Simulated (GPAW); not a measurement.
Consider AgO (I4_1/a).

```
Ag O
1.0
    -3.41650    3.41650    4.56100
     3.41650   -3.41650    4.56100
     3.41650    3.41650   -4.56100
Ag O
8 8
Direct
  0.37500 0.12500 0.75000
  0.37500 0.62500 0.75000
  0.37500 0.62500 0.25000
  0.87500 0.62500 0.25000
  0.87500 0.62500 0.75000
  0.87500 0.12500 0.75000
  0.87500 0.12500 0.25000
  0.37500 0.12500 0.25000
  0.74200 0.39920 0.81680
  0.67520 0.99200 0.84280
  0.58240 0.92520 0.18320
  0.14920 0.83240 0.15720
  0.00800 0.85080 0.68320
  0.07480 0.25800 0.65720
  0.16760 0.32480 0.31680
  0.60080 0.41760 0.34280
```

Absorber: atom 9, with 2 Ag at 2.02 Å and 1 Ag at 2.17 Å (distorted pyramidal, site symmetry 1). Method: GPAW, LDA, excited-electron core hole (neutral cell), 16-atom cell with 6.6 Å between holes, 4×4×4 k points, dipole transitions, Gaussian full width 0.9 eV up to 4 eV, rising linearly to 3.5 eV at 25 eV.

What does the O K edge look like?

Main maxima up to 24 eV above the zero (height): 0.3 eV (2.24), 4.4 eV (1.24), 5.8 eV (1.36), 7.2 eV (1.26) and 13.9 eV (0.96). A K edge sees empty p states on the absorber. The total-energy difference is 533.18 eV. One term is added: -8.83 eV, since the hole is spin-paired here and a spin-polarised one costs that much less in the free atom (computed apart). The photon energy is then 524.35 eV. The functional leaves an error in such absolute values: in the free atom LDA prices this hole 4.1 eV below PBE (computed apart), and PBE is itself good to a few eV.

The O K spectrum (energy from the lowest empty level; intensity scaled to a mean of 1 over the first 20 eV; polarised curves are means over the symmetry-equivalent atoms):

```tsv
E (eV)	isotropic	ε ⊥ c	ε ∥ c
-2.0	0.00	0.00	0.00
-1.4	0.00	0.00	0.00
-0.8	0.07	0.05	0.10
-0.2	1.09	0.85	1.56
0.4	2.23	1.85	2.98
1.0	0.93	0.83	1.14
1.6	0.27	0.30	0.22
2.2	0.54	0.63	0.36
2.8	0.89	0.98	0.70
3.4	0.98	1.05	0.84
4.0	1.17	1.28	0.95
4.6	1.22	1.33	1.02
5.2	1.25	1.36	1.03
5.8	1.36	1.50	1.09
6.4	1.23	1.29	1.11
7.0	1.25	1.23	1.28
7.6	1.20	1.17	1.25
8.2	1.09	1.07	1.13
8.8	1.12	1.06	1.23
9.4	1.10	1.01	1.29
10.0	1.01	0.91	1.22
10.6	0.90	0.81	1.10
11.2	0.81	0.73	0.96
11.8	0.76	0.71	0.87
12.4	0.81	0.75	0.93
13.0	0.90	0.81	1.07
13.6	0.95	0.85	1.15
14.2	0.95	0.85	1.15
14.8	0.93	0.84	1.09
15.4	0.90	0.84	1.03
16.0	0.89	0.84	0.97
16.6	0.88	0.86	0.93
17.2	0.88	0.88	0.88
17.8	0.89	0.91	0.84
18.4	0.90	0.96	0.79
19.0	0.91	1.00	0.73
19.6	0.90	1.01	0.67
20.2	0.87	0.99	0.64
20.8	0.83	0.94	0.63
21.4	0.80	0.88	0.65
22.0	0.78	0.83	0.68
22.6	0.76	0.80	0.70
23.2	0.75	0.78	0.69
23.8	0.73	0.77	0.65
24.4	0.71	0.76	0.61
25.0	0.70	0.76	0.58
25.6	0.71	0.78	0.57
26.2	0.73	0.80	0.58
26.8	0.76	0.83	0.63
27.4	0.79	0.84	0.70
28.0	0.82	0.85	0.77
28.6	0.84	0.84	0.84
29.2	0.85	0.83	0.91
29.8	0.86	0.81	0.96
30.4	0.87	0.80	1.02
31.0	0.89	0.80	1.06
31.6	0.92	0.82	1.11
```

The unit cell's mesh shows no gap over 0.35 eV. That is right for a metallic compound; for a small-gap or correlated insulator it would be the fault of the functional or of the assumed magnetic order, and the hole would be screened too well. The mesh is coarse (0.33 Å⁻¹ between points), so small maxima may be mesh ripples. Lifetime broadening is put in by hand, and intensities beyond about 20 eV depend on it and on the partial waves; weight that the partial waves miss at high energy is lost. The structure is a published determination, not relaxed.

Run times and hardware (GPAW, LDA, AgO, 16 atoms, cutoff 500 eV), all on 4 MPI ranks of Intel Xeon 6975P-C (Granite Rapids), shared host:

| run | k-mesh | spectrum's k-mesh | empty bands | core hole | wall time |
| --- | --- | --- | --- | --- | --- |
| SCF | 3×3×3 | – | – | – | 48 s |
| core-level spectrum | 4×4×4 | 4×4×4 | 129 | XCH | 5.1 min |

[Banner, clock and machine lines of the logs are left out without a mark of their own.]

[Logs are printed without paths, hosts, clocks, repeated set-up lines and the standing remarks that a program may print on its own settings, such as how far it seeks lower states.]

[Hosts, paths, dates, database ids (printed as entryN), source tags and the programs' standing remarks are cut or masked in the printed files.]

[Lists of maxima count a maximum above −3 eV only where it reaches 4 % of the highest in the window and stands out from its surroundings by 2 % of it (1.5 % where it reaches 55 %); shoulders and weaker maxima are passed over, and of the rest the first, up to two pre-edge ones and the few strongest are named.]
